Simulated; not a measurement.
## Bands by layer and vacuum level of the (100) face of CsCl-type TiAu (10-atom slab)

Wanted: the bands by layer, the work function or ionisation potential, and valence spectra of the (100) face of CsCl-type TiAu (10-atom slab). Spin–orbit coupling is left out of the bands unless a step names it.

Program: an electronic-structure code. Level of theory: DFT, LDA, plane-wave PAW, default files, scalar-relativistic. Results are calculated unless marked as measured.

## (1) Starting point

The cell holds 10 atoms: 5 Au and 5 Ti. Cell: a = 3.254 Å, b = 3.254 Å, c = 28.643 Å, α = 90.0°, β = 90.0°, γ = 90.0°. It derives from TiAu. How the cell was made: stoichiometric; faces unlike. Regions: L1, 1 atom (1 Au); L2, 1 atom (1 Ti); L3, 1 atom (1 Au); mid, 2 atoms (1 Au and 1 Ti); rest, 5 atoms (3 Ti and 2 Au). Vacuum lies along c.

As a file:

```cif
data_structure
_symmetry_space_group_name_H-M 'P 1'
_symmetry_Int_Tables_number 1
_cell_length_a 3.2540
_cell_length_b 3.2540
_cell_length_c 28.6430
_cell_angle_alpha 90.000
_cell_angle_beta 90.000
_cell_angle_gamma 90.000
_cell_volume 303.29
loop_
_atom_site_label
_atom_site_type_symbol
_atom_site_fract_x
_atom_site_fract_y
_atom_site_fract_z
_atom_site_occupancy
Au1 Au 0.00000 0.00000 0.72917 1
Ti2 Ti 0.50000 0.50000 0.68169 1
Au3 Au 0.00000 0.00000 0.62272 1
Ti4 Ti 0.50000 0.50000 0.57219 1
Au5 Au 0.00000 0.00000 0.51977 1
Ti6 Ti 0.50000 0.50000 0.46579 1
Au7 Au 0.00000 0.00000 0.41480 1
Ti8 Ti 0.50000 0.50000 0.35799 1
Au9 Au 0.00000 0.00000 0.30119 1
Ti10 Ti 0.50000 0.50000 0.24439 1
```

## (2) Bands by layer

This is the main run. States are solved along the surface zone's path and weighed by where they lie along the normal, since photoemission sees the top layers.

The input, input.yaml:

```yaml
crystal:
  lattice:
    - [3.254, 0.0, 0.0]
    - [0.0, 3.254, 0.0]
    - [0.0, 0.0, 28.643]
  atoms:
    - { symbol: Au, position: [1.0, 1.0, 0.7291650451] }
    - { symbol: Ti, position: [0.5, 0.5, 0.6816932467] }
    - { symbol: Au, position: [1.0, 1.0, 0.6227160759] }
    - { symbol: Ti, position: [0.5, 0.5, 0.5721931815] }
    - { symbol: Au, position: [1.0, 1.0, 0.5197667241] }
    - { symbol: Ti, position: [0.5, 0.5, 0.4657927789] }
    - { symbol: Au, position: [1.0, 1.0, 0.414795936] }
    - { symbol: Ti, position: [0.5, 0.5, 0.357993227] }
    - { symbol: Au, position: [1.0, 1.0, 0.301190518] }
    - { symbol: Ti, position: [0.5, 0.5, 0.244387809] }
kpoints:
  mp_grid: { grid: [12, 12, 1] }
scf:
  occupations: { method: fermi_dirac, width: 0.05 }
  n_extra_bands: 11
hamiltonian:
  xc: lda
  pseudopotentials: { kind: paw }
output:
  forces: true
  write_potential: true
  volumetric_format: []
  dos:
    projected: true
    de: 0.05
    e_range: [-30, 12]
    method: { smearing: { sigma: 0.15, scheme: gaussian } }
  eigenstates:
    kpoints:
      - [0.5, 0.5, 0.0]
      - [0.475, 0.475, 0.0]
      - [0.45, 0.45, 0.0]
      - [0.425, 0.425, 0.0]
      - [0.4, 0.4, 0.0]
      - [0.375, 0.375, 0.0]
      # [... 40 more points ...]
      - [0.5, 0.42857143, 0.0]
      - [0.5, 0.46428571, 0.0]
    e_range: [-8.0, 4.0]
    unfold:
      supercell_matrix: [[1, 0, 0], [0, 1, 0], [0, 0, 1]]
      layers:
        axis: 3
        edges: [0.104738, 0.329592, 0.409815, 0.563738, 0.652204, 0.868814]
efield:
  axis: 3
  dipole_correction: true
```

On the command line:

```console
> dft run input.yaml --threads 8 --pin off --max-ram 20480MiB --backend cpu --events-out ev --progress --plain --runs-dir out
```

Numbers of over 12 decimals in the logs are rounded to 6 here.

Output:

```text
scf.n_extra_bands = 11 over 78 filled bands (N_el = 155.0): the run solves 89 bands
Engine: dft, aarch64-unknown-linux-gnu
Pseudopotentials: kind: paw
Pseudopotential: Au, paw, valence charge 19, recommended cutoff 420 eV (normal), Au.paw
Pseudopotential: Ti, paw, valence charge 12, recommended cutoff 420 eV (normal), Ti.paw
Functional definition: SPW92
  exchange = slater_x
  correlation = pw_c
Crystal: 10 atoms, lattice volume = 303.287 Å³
Basis set: ecut = 420 eV, 5975 PW (Γ)
Bands: 89, of which v1, the nominal top of the filled ones, is band 78 counted from 1 (77 counted from 0)
Symmetry: 8 space group operations
Space group: P4mm (ITA 99), of the structure as read, at distance tolerance 6.7e-5 Å
k-points: 28 of 144
Non-local potential: Au, projectors of the file, l = 0: 3, l = 1: 2, l = 2: 2, l = 3: 1
Non-local potential: Ti, projectors of the file, l = 0: 3, l = 1: 2, l = 2: 3, l = 3: 1
PAW form: soft (Blöchl's): semilocal exchange-correlation on the pseudo side does not see the compensation charge
PAW frozen core: Au, regenerated for the run's functional, and the local potential with it (the file was generated under x = pbe(κ = 0.804, μ = 0.219515), c = pbe(β = 0.066725))
PAW frozen core: Ti, regenerated for the run's functional, and the local potential with it (the file was generated under x = pbe(κ = 0.804, μ = 0.219515), c = pbe(β = 0.066725))
PAW one-centre angular grid: Au, 590 points (default); XC on 64 Gauss nodes
PAW one-centre angular grid: Ti, 590 points (default); XC on 64 Gauss nodes
Initial density: superposition of atomic densities (neutral atoms: chi_scale 0, normalization atom), corrected by the library's trained network
Initial wavefunctions: pseudopotential atomic-orbital guess
Functional: x = slater, c = lda
SCF iter   1: F=—  HF=-76576.871755 eV  |F-HF|=—  |Δ(HF+E_count)|=         —  Δρ=1.00e-2  dr2=5.91e0  ethr=1.77e-3  p=-0.083 e·Å  D=-4.95e-2 V/Å  ΔV_dip=1.42 eV  dr2_dipole=4.64e0  V_vac-E_F(+/−)=5.35/3.95 eV  ⟨swp⟩=7.6  Hψ=9622  notcnv=0
efield: sawtooth ramp at fractional position 0.9368 (placed from the atoms, in the widest stretch of the axis that holds none; the zero of the levels goes with the place), width 0.1000; the density the first Hamiltonian is built on has a dipole p = -0.083 e·Å; the dipole correction subtracts the counter field D = -4.95e-2 V/Å, which shifts the + side's vacuum level by +1.42 eV against the − side's; the planar-averaged density in the ramp window peaks in size at 1.5e-4 e/Å³
preconditioner: auto → LDOS  [metal: Δε(μ)=0.014 eV  Ē_g=4.877 eV  σ=0.050 eV  W_gap=0.07  n_scr=74 (ndim 8)  ℏωp=18.5 eV  f_vac=0.409  D(μ)=19.37/eV (n_scr^D=206)  β→1.0]
SCF iter   2: F=—  HF=-76576.851707 eV  |F-HF|=—  |Δ(HF+E_count)|=   2.00e-2  Δρ=3.17e-3  dr2=5.96e-2  ethr=1.77e-3  p=-0.076 e·Å  D=-4.53e-2 V/Å  ΔV_dip=1.30 eV  dr2_dipole=3.33e-2  V_vac-E_F(+/−)=5.33/4.04 eV  ⟨swp⟩=2.0  Hψ=3107  notcnv=0
SCF iter   3: F=—  HF=-76576.845474 eV  |F-HF|=—  |Δ(HF+E_count)|=   6.23e-3  Δρ=1.42e-3  dr2=5.83e-3  ethr=3.84e-5  p=-0.073 e·Å  D=-4.37e-2 V/Å  ΔV_dip=1.25 eV  dr2_dipole=3.77e-4  V_vac-E_F(+/−)=5.31/4.06 eV  ⟨swp⟩=2.6  Hψ=4355  notcnv=0
SCF iter   4: F=—  HF=-76576.844702 eV  |F-HF|=—  |Δ(HF+E_count)|=   7.72e-4  Δρ=4.21e-4  dr2=7.45e-4  ethr=3.76e-6  p=-0.073 e·Å  D=-4.33e-2 V/Å  ΔV_dip=1.24 eV  dr2_dipole=5.98e-5  V_vac-E_F(+/−)=5.30/4.06 eV  ⟨swp⟩=2.2  Hψ=3895  notcnv=0
SCF iter   5: F=—  HF=-76576.844720 eV  |F-HF|=—  |Δ(HF+E_count)|=   1.73e-5  Δρ=2.18e-4  dr2=1.83e-4  ethr=4.81e-7  p=-0.071 e·Å  D=-4.25e-2 V/Å  ΔV_dip=1.22 eV  dr2_dipole=9.68e-6  V_vac-E_F(+/−)=5.29/4.08 eV  ⟨swp⟩=2.1  Hψ=3879  notcnv=0
SCF iter   6: F=—  HF=-76576.844738 eV  |F-HF|=—  |Δ(HF+E_count)|=   1.81e-5  Δρ=5.70e-5  dr2=1.47e-5  ethr=1.18e-7  p=-0.070 e·Å  D=-4.20e-2 V/Å  ΔV_dip=1.20 eV  dr2_dipole=1.84e-9  V_vac-E_F(+/−)=5.29/4.08 eV  ⟨swp⟩=2.1  Hψ=3247  notcnv=0
SCF iter   7: F=—  HF=-76576.845076 eV  |F-HF|=—  |Δ(HF+E_count)|=   3.39e-4  Δρ=1.93e-5  dr2=2.04e-6  ethr=9.50e-9  p=-0.070 e·Å  D=-4.19e-2 V/Å  ΔV_dip=1.20 eV  dr2_dipole=2.41e-7  V_vac-E_F(+/−)=5.29/4.09 eV  ⟨swp⟩=2.4  Hψ=3548  notcnv=0
SCF iter   8: F=—  HF=-76576.845077 eV  |F-HF|=—  |Δ(HF+E_count)|=   1.09e-6  Δρ=9.85e-6  dr2=3.75e-7  ethr=1.32e-9  p=-0.070 e·Å  D=-4.19e-2 V/Å  ΔV_dip=1.20 eV  dr2_dipole=8.29e-9  V_vac-E_F(+/−)=5.29/4.09 eV  ⟨swp⟩=2.1  Hψ=3797  notcnv=0
SCF iter   9: F=-76576.845077 eV  HF=-76576.845077 eV  |F-HF|=2.92e-9  |Δ(HF+E_count)|=   3.55e-9  Δρ=3.12e-6  dr2=5.08e-8  ethr=6.45e-11  p=-0.070 e·Å  D=-4.18e-2 V/Å  ΔV_dip=1.20 eV  dr2_dipole=7.79e-9  V_vac-E_F(+/−)=5.29/4.09 eV  ⟨swp⟩=14.1  Hψ=21429  notcnv=0
WARN: efield: at this solve's end the planar-averaged density reaches 3.00e-5 e/Å³ inside the ramp window [0.9019, 0.0717] (bound 1e-5 e/Å³), and -1.15e-5 e/Å³ on another of its planes; by the running means of the window's planes the mean density over a ramp is at most 2.47e-5 e/Å³, which is held to the bound (the quickstart, § The vacuum guard, A window that rings); the window's nearer edge stands 4.95 Å from this s [...]
SCF 1 converged in 9 iterations: F = -76576.845077 eV  dr2 = 5.08e-8
  greatest PAW one-centre occupation: 1.003 electrons in one spin orbital (limit 2), on the Au atom at site 8 (counted from 0), in its partial waves of l = 0
NSCF: frozen V_eff on 48 k-points
efield: sawtooth ramp at fractional position 0.9368 (kept from the solve that this one continues, or follows in the run), width 0.1000; the density the first Hamiltonian is built on has a dipole p = -0.070 e·Å; the dipole correction subtracts the counter field D = -4.18e-2 V/Å, which shifts the + side's vacuum level by +1.20 eV against the − side's; the planar-averaged density in the ramp window peaks in size at 3.0e-5 e/Å³
WARN: The output density's exchange-correlation potential varies sharply where the density is thin. Do not read a vacuum level from v_tot or v_xc, or from such a field of the output density. On a cell that repeats whose density bears no net charge and no dipole along the vacuum's axis use v_es (v_loc + v_h of the components); under efield.dipole_correction with no amplitude use v_es + v_field, which holds any externa [...]
SCF converged after 9 iterations
Free energy (F): -76576.845077 eV
Harris-Foulkes:  -76576.845077 eV  (|F-HF|=2.92e-9)
Internal energy: -76576.681795 eV  (E = F + TS)
E sigma→0 (E₀):  -76576.763436 eV
Entropy (-TS):   -0.163282 eV (-16.328 meV/atom)
Fermi energy:    7.704931 eV
Dipole field:    D = -0.041931 V/Å  (p = -0.070279 e·Å, saw-weighted, corrected)
Work function:   Φ+ = 5.2894 eV   Φ− = 4.0881 eV
Levels:          The Fermi level and band energies are counted from a zero that moves with the ramp; work functions are not
Vacuum region:   at the solve's end the planar-averaged density reaches 3.00e-5 e/Å³ inside the ramp window [0.9019, 0.0717] (bound 1e-5 e/Å³), and -1.15e-5 e/Å³ on another of its planes; by the running means of the window's planes the mean density over a ramp is at most 2.47e-5 e/Å³, which is held to the bound (the quickstart, § The vacuum guard, A window that rings)
--- Per-component energies (eV) ---
  E_band       = -3486.237698
  E_kinetic    = 4382.339497
  E_local      = -224800.518702  (includes V_loc(G=0)·N_el)
  E_nonlocal   = 451.770556
  E_hartree    = 110574.353527
  E_xc         = -1620.013139
  E_vxc        = -1987.360887  (∫ρ·V_xc dr)
  E_paw        = -52103.747640  (= ΣΔE_a)
  E_vpaw       = -2683.116847  (= ΣTr[D̂ρ^β])
  E_aug_tail   = 0.006847  (compensation charges beyond the density's cutoff)
  E_efield     = 0.001473  (sawtooth field / dipole correction)
  E_vefield    = 1.899878  (∫n·V_field dr)
  E_ewald      = 86534.882445
  E_core_change = 4.243340  (= ΣΔE_core)
  E_smearing   = -0.163282  (= −TS)
  E_closure    = 0.000000  (closes the sum)
  Σ components = -76576.845077   (vs F -76576.845077, Δ=0.00e0)
--- Forces (eV/Å), atoms counted from 1 ---
  atom   1  Au    -0.00000000     0.00000000     0.00021060
  atom   2  Ti    -0.00000000     0.00000000     0.02297569
  atom   3  Au    -0.00000000     0.00000000    -0.02798207
  atom   4  Ti     0.00000000     0.00000000     0.01180467
  atom   5  Au    -0.00000000     0.00000000     0.00297693
  atom   6  Ti     0.00000000     0.00000000     0.00118688
  atom   7  Au    -0.00000000     0.00000000    -0.36255493
  atom   8  Ti    -0.00000000     0.00000000    -0.31707148
  atom   9  Au    -0.00000000     0.00000000    -0.48534131
  atom  10  Ti    -0.00000000     0.00000000     1.15370870
  max |Σ_I F_I| component: 8.63e-5 eV/Å
--- Band table (eV; the first three rows and the last of 28) ---
  k-point 0: bands = [... 74 lower, 7.4989, 7.5830, 7.7489, 7.7813, 7.8462, 7.8714, 7.8714, 7.9736, ... 7 higher]
  k-point 1: bands = [... 74 lower, 7.5419, 7.5612, 7.7282, 7.7986, 7.8182, 7.9419, 7.9637, 8.0095, ... 7 higher]
  k-point 2: bands = [... 74 lower, 7.5330, 7.6114, 7.6817, 7.7709, 7.8269, 7.9430, 8.0512, 8.0784, ... 7 higher]
  k-point 27: bands = [... 74 lower, 6.4044, 6.4044, 6.8513, 6.8513, 8.0410, 8.0410, 8.2685, 8.5466, ... 7 higher]
```

Elapsed: 44 s, on 8 threads of Arm Neoverse V1, shared host; peak memory 2.1 GiB; 5.8 min of CPU time.

Reading the cycles: dr2 is the Hartree energy of the density residual (eV), the measure of convergence; HF is the Harris–Foulkes estimate of the energy, which meets the free energy F at convergence.

Numbers from this step:

```
free energy                                    : -76576.8451 eV
energy at zero smearing                        : -76576.7634 eV
smearing term TS                               : 0.1633 eV
Fermi energy                                   : 7.705 eV
symmetry operations                            : 8
zero of energy                                 : Fermi level
share of occupied states in no projected shell : 0.0259 of the occupied states in the window
DOS at the Fermi level                         : 19.66 states/eV/cell
work function, upper face                      : 5.288 eV
work function, lower face                      : 4.089 eV
```

A(k,E), total over k along the path and E. Zero: Fermi level.

Ten even steps from '0' (0.4 eV⁻¹) to '9' (17.1 eV⁻¹), each cell a mean:
```
223333444433233454444332333322
222233555455555555544443333222
011135667666665665434444332110
001344322233333333332233322100
223431001111221111321111111112
233211000000000000110111111232
332000000000000000011111123333
421000000000000000012111223234
321000000000000000002222322233
122000000000000000002333322221
322100000000000000011111111123
343310000011011000122111001233
124432112234443222333221112321
112464344566666655543222223311
223468766766666677555544455322
444568986433334455555555675544
555555665543333444445556765555
555544344443333443333345555555
222222222333333333333333222322
111110111112222112223322111111
000000000100000111110000000000
000000000000000000000000000000
```
Columns: k along the path (Å⁻¹) from 0 to 3.30; rows upwards: E (eV) from -7.7 to 0.981.

A(k,E), top over k along the path and E. Zero: Fermi level.

Ten even steps from '0' (0.05 eV⁻¹) to '9' (4.04 eV⁻¹), each cell a mean:
```
112344444333333333333332222211
543222343333333345533333333345
233223345544444554332222111332
001232211122222211222223334200
001110000111111100111111221100
111110000000000000001111001111
111000001100000110001211111111
211000000112221100012222221122
221110000000000000111222222222
112100000000000000011111111111
442310000000000000021111111244
124431000111111111221111111321
112465345689998655544333224211
222358888754445789754433443222
777668974322222354456667777777
445665565322122332233335876554
443222234544444323344454222344
222211112233333333333322222222
000001111122222211111111000000
000000000011111001100000000000
000000000000000000000000000000
000000000000000000000000000000
```
Columns: k along the path (Å⁻¹) from 0 to 3.30; rows upwards: E (eV) from -7.7 to 0.981.

A(k,E), middle over k along the path and E. Zero: Fermi level.

Values in eV⁻¹, 12 rows by 16 columns, each cell a mean:
```
0.77 0.79 0.82 1.69 2.20 2.17 1.76 2.04 2.49 2.43 2.24 2.02 1.25 0.85 0.82 0.78
0.32 0.62 1.60 2.41 2.49 2.44 2.51 2.40 2.46 2.05 1.37 1.36 1.51 1.41 0.78 0.33
1.24 1.91 1.82 0.73 0.47 0.65 0.85 0.75 0.54 1.14 1.17 0.94 0.92 0.69 0.97 1.20
1.64 1.17 0.36 0.32 0.34 0.28 0.23 0.26 0.34 0.32 0.74 0.53 0.75 1.15 1.69 1.58
1.99 0.52 0.37 0.27 0.16 0.19 0.23 0.21 0.17 0.31 0.74 1.13 1.08 1.39 1.19 2.16
1.25 0.98 0.22 0.24 0.33 0.23 0.15 0.18 0.33 0.24 0.67 1.49 1.84 1.63 1.53 1.18
2.08 2.21 0.72 0.42 0.38 0.51 0.60 0.57 0.43 0.68 1.35 1.26 0.86 0.65 1.10 2.04
0.63 1.72 3.10 1.64 2.28 3.29 3.57 3.49 2.94 2.64 1.88 1.41 1.27 1.07 1.76 0.64
1.96 2.12 3.38 5.02 3.62 2.68 2.55 2.56 3.12 3.50 3.17 2.91 2.64 3.33 2.28 1.96
3.13 3.17 3.21 3.18 3.28 2.29 1.76 1.98 2.47 2.21 2.07 2.25 3.42 3.45 3.10 3.13
1.76 1.59 1.17 0.95 1.27 1.87 2.11 2.01 1.65 1.80 2.29 2.49 1.90 1.49 1.66 1.76
0.25 0.23 0.29 0.65 0.53 0.52 0.57 0.54 0.55 0.82 0.58 0.38 0.27 0.21 0.22 0.25
```
Columns: k along the path (Å⁻¹) from 0 to 3.30; rows upwards: E (eV) from -7.7 to 0.981.

A(k,E), bottom over k along the path and E. Zero: Fermi level.

Ten even steps from '_' (0.05 eV⁻¹) to '@' (4.27 eV⁻¹), each cell a mean:
```
--==****++--====----==------====--::::::::::::--==++****==--
....::==**####++==------==----------========--========::....
______..--**##%%%%****++++++++++++++++++++******++--::______
____..--==--::::::----------======----------------::::..____
::::==--::..__......::::::::::....::::::..............::::::
------........________......______..::..____________..::----
==::..________________________________....______....::::--==
--..____________________________________..........::....::--
..::..__________________________________..--------::::::::..
__..::__________________________________..::::::::......____
::..::..__________..__________..______....______________..::
::--::::..__________....__....________......__________..--::
....::==::............------..........::..............--....
____..::++--..::--++**######****++====--::::::......--..____
......::--%%######**++++++++++++**####****++++======--......
======++**##@@%%++--::......::==++++==--====++++****++======
++++++++++++========--::::::--==--::::::::::--==##**++++++++
--------::....::::::----------::::::::::::------::::--------
......______........................::------::..______......
________________......................______________________
__________________....______......__________________________
______________________......________________________________
```
Columns: k along the path (Å⁻¹) from 0 to 3.30; rows upwards: E (eV) from -7.7 to 0.981.

Peaks of A(k,E) at the labelled points: for each region the eleven nearest the zero at most, each over 6 % of that point's highest, and the highest may be left out; weight and spread sum the levels within three half widths or 0.3 eV, so near peaks share levels. Peaks of the spectral function, the first 40 of 116 rows:

```tsv
point	weight on	E (eV)	A (1/eV)	weight near the peak	rms spread of levels (eV)
M	total	-4.14	3.359	1	0
M	total	-3.48	8.28	6	0.157
M	total	-2.02	9.527	8	0.236
M	total	-1.68	8.086	8	0.277
M	total	-1.32	6.326	5	0.181
M	total	-0.86	5.323	4	0.223
M	total	0.36	5.577	3	0.107
M	total	0.86	4.267	5	0.252
M	top	-5.4	2.699	1.553	0.174
M	top	-4.78	4.079	2.025	0.093
M	top	-4.14	0.923	0.273	0
M	top	-3.12	2.596	1.304	0.067
M	top	-2.16	1.882	0.922	0.09
M	top	-1.7	0.932	0.702	0.265
M	top	-1.3	0.913	0.735	0.306
M	top	-0.86	0.509	0.466	0.207
M	top	0.34	3.426	1.608	0.043
M	middle	-5.26	2.902	1.999	0.211
M	middle	-4.12	0.925	0.253	0
M	middle	-3.52	3.736	2.009	0.105
M	middle	-2.48	2.163	1.191	0.129
M	middle	-2.02	3.559	2.289	0.19
M	middle	-1.3	1.641	1.739	0.336
M	middle	-0.86	1.972	1.341	0.219
M	middle	0.56	1.182	0.646	0.137
M	bottom	-5.9	1.943	1.263	0.182
M	bottom	-5.42	3.282	2.077	0.172
M	bottom	-4.14	0.73	0.26	0
M	bottom	-3.3	2.307	1.047	0.016
M	bottom	-1.98	1.524	1.701	0.187
M	bottom	-1.6	2.777	2.299	0.242
M	bottom	-1.32	2.032	1.828	0.157
M	bottom	-0.86	1.375	1.126	0.222
Γ	total	-6.56	6.535	5	0.213
Γ	total	-6.34	6.685	6	0.234
Γ	total	-6	7.197	6	0.252
Γ	total	-5.6	6.002	5	0.205
Γ	total	-4.52	14.24	11	0.199
Γ	total	-4.02	10.45	8	0.205
Γ	total	-1.98	2.519	1	0
```

The DOS has structure finer than the step of the table below, so its rows give means over 0.5 eV, whole bins alone (the curve runs from -10.8 to 0.725 eV). Peaks (eV: height): total -5.17: 25.0, 0.03: 20.0; Au 5d -5.17: 21.9; Ti 3d 0.12: 16.4; Au 6s -6.78: 1.84, -4.97: 0.776, -3.67: 0.821, -2.77: 1.01; Ti 4s -6.17: 1.03, -3.67: 0.649, -1.07: 1.06, -0.68: 0.976.

* holds the states left over by the projection beside any projected weight of its own, shared among the starred shells. DOS against E, zero at the Fermi level; means over each step; values in states/eV/cell:

```tsv
E (eV)	total	Au 5d	Ti 3d	Au 6s	Ti 4s	Ti 4p*	Au 6p*
-9.5	1.5e-4	0	0	6.3e-5	8.8e-5	0	0
-9.0	0.135	5.4e-4	2.9e-4	0.0569	0.0763	6.2e-4	4.7e-4
-8.5	0.450	0.00609	0.00190	0.196	0.240	0.00350	0.00217
-8.0	0.849	0.0321	0.00825	0.385	0.409	0.00952	0.00511
-7.5	1.38	0.144	0.0301	0.638	0.538	0.0191	0.00862
-7.0	3.37	1.15	0.225	1.27	0.665	0.0407	0.0145
-6.5	9.00	5.76	0.823	1.48	0.863	0.0553	0.0236
-6.0	16.5	13.0	1.33	1.15	0.805	0.0893	0.0506
-5.5	21.7	18.8	1.64	0.657	0.443	0.120	0.0741
-5.0	24.2	21.3	1.70	0.714	0.298	0.121	0.0833
-4.5	19.0	16.7	1.11	0.660	0.326	0.0986	0.0787
-4.0	10.4	8.52	0.638	0.633	0.398	0.0805	0.0774
-3.5	4.98	3.13	0.542	0.662	0.522	0.0611	0.0618
-3.0	3.21	1.43	0.563	0.683	0.425	0.0535	0.0537
-2.5	3.71	1.45	0.867	0.920	0.326	0.0720	0.0711
-2.0	3.17	0.728	1.21	0.635	0.376	0.108	0.113
-1.5	3.95	0.633	1.87	0.389	0.671	0.191	0.199
-1.0	5.93	0.683	3.33	0.291	0.871	0.371	0.382
-0.5	9.71	0.862	6.89	0.229	0.746	0.488	0.501
0.0	18.2	1.31	14.8	0.285	0.420	0.701	0.711
```

(Part 1 of 2 ends here.)

[Logs are printed without paths, hosts, clocks, repeated set-up lines and the standing remarks that a program may print on its own settings, such as how far it seeks lower states.]

[Hosts, paths, dates, database ids (printed as entryN), source tags and the programs' standing remarks are cut or masked in the printed files.]

[Maps of the electrostatic potential energy from the program leave out the sawtooth potential of an applied field or a dipole correction, so their vacuum need not be flat; work functions include it.]
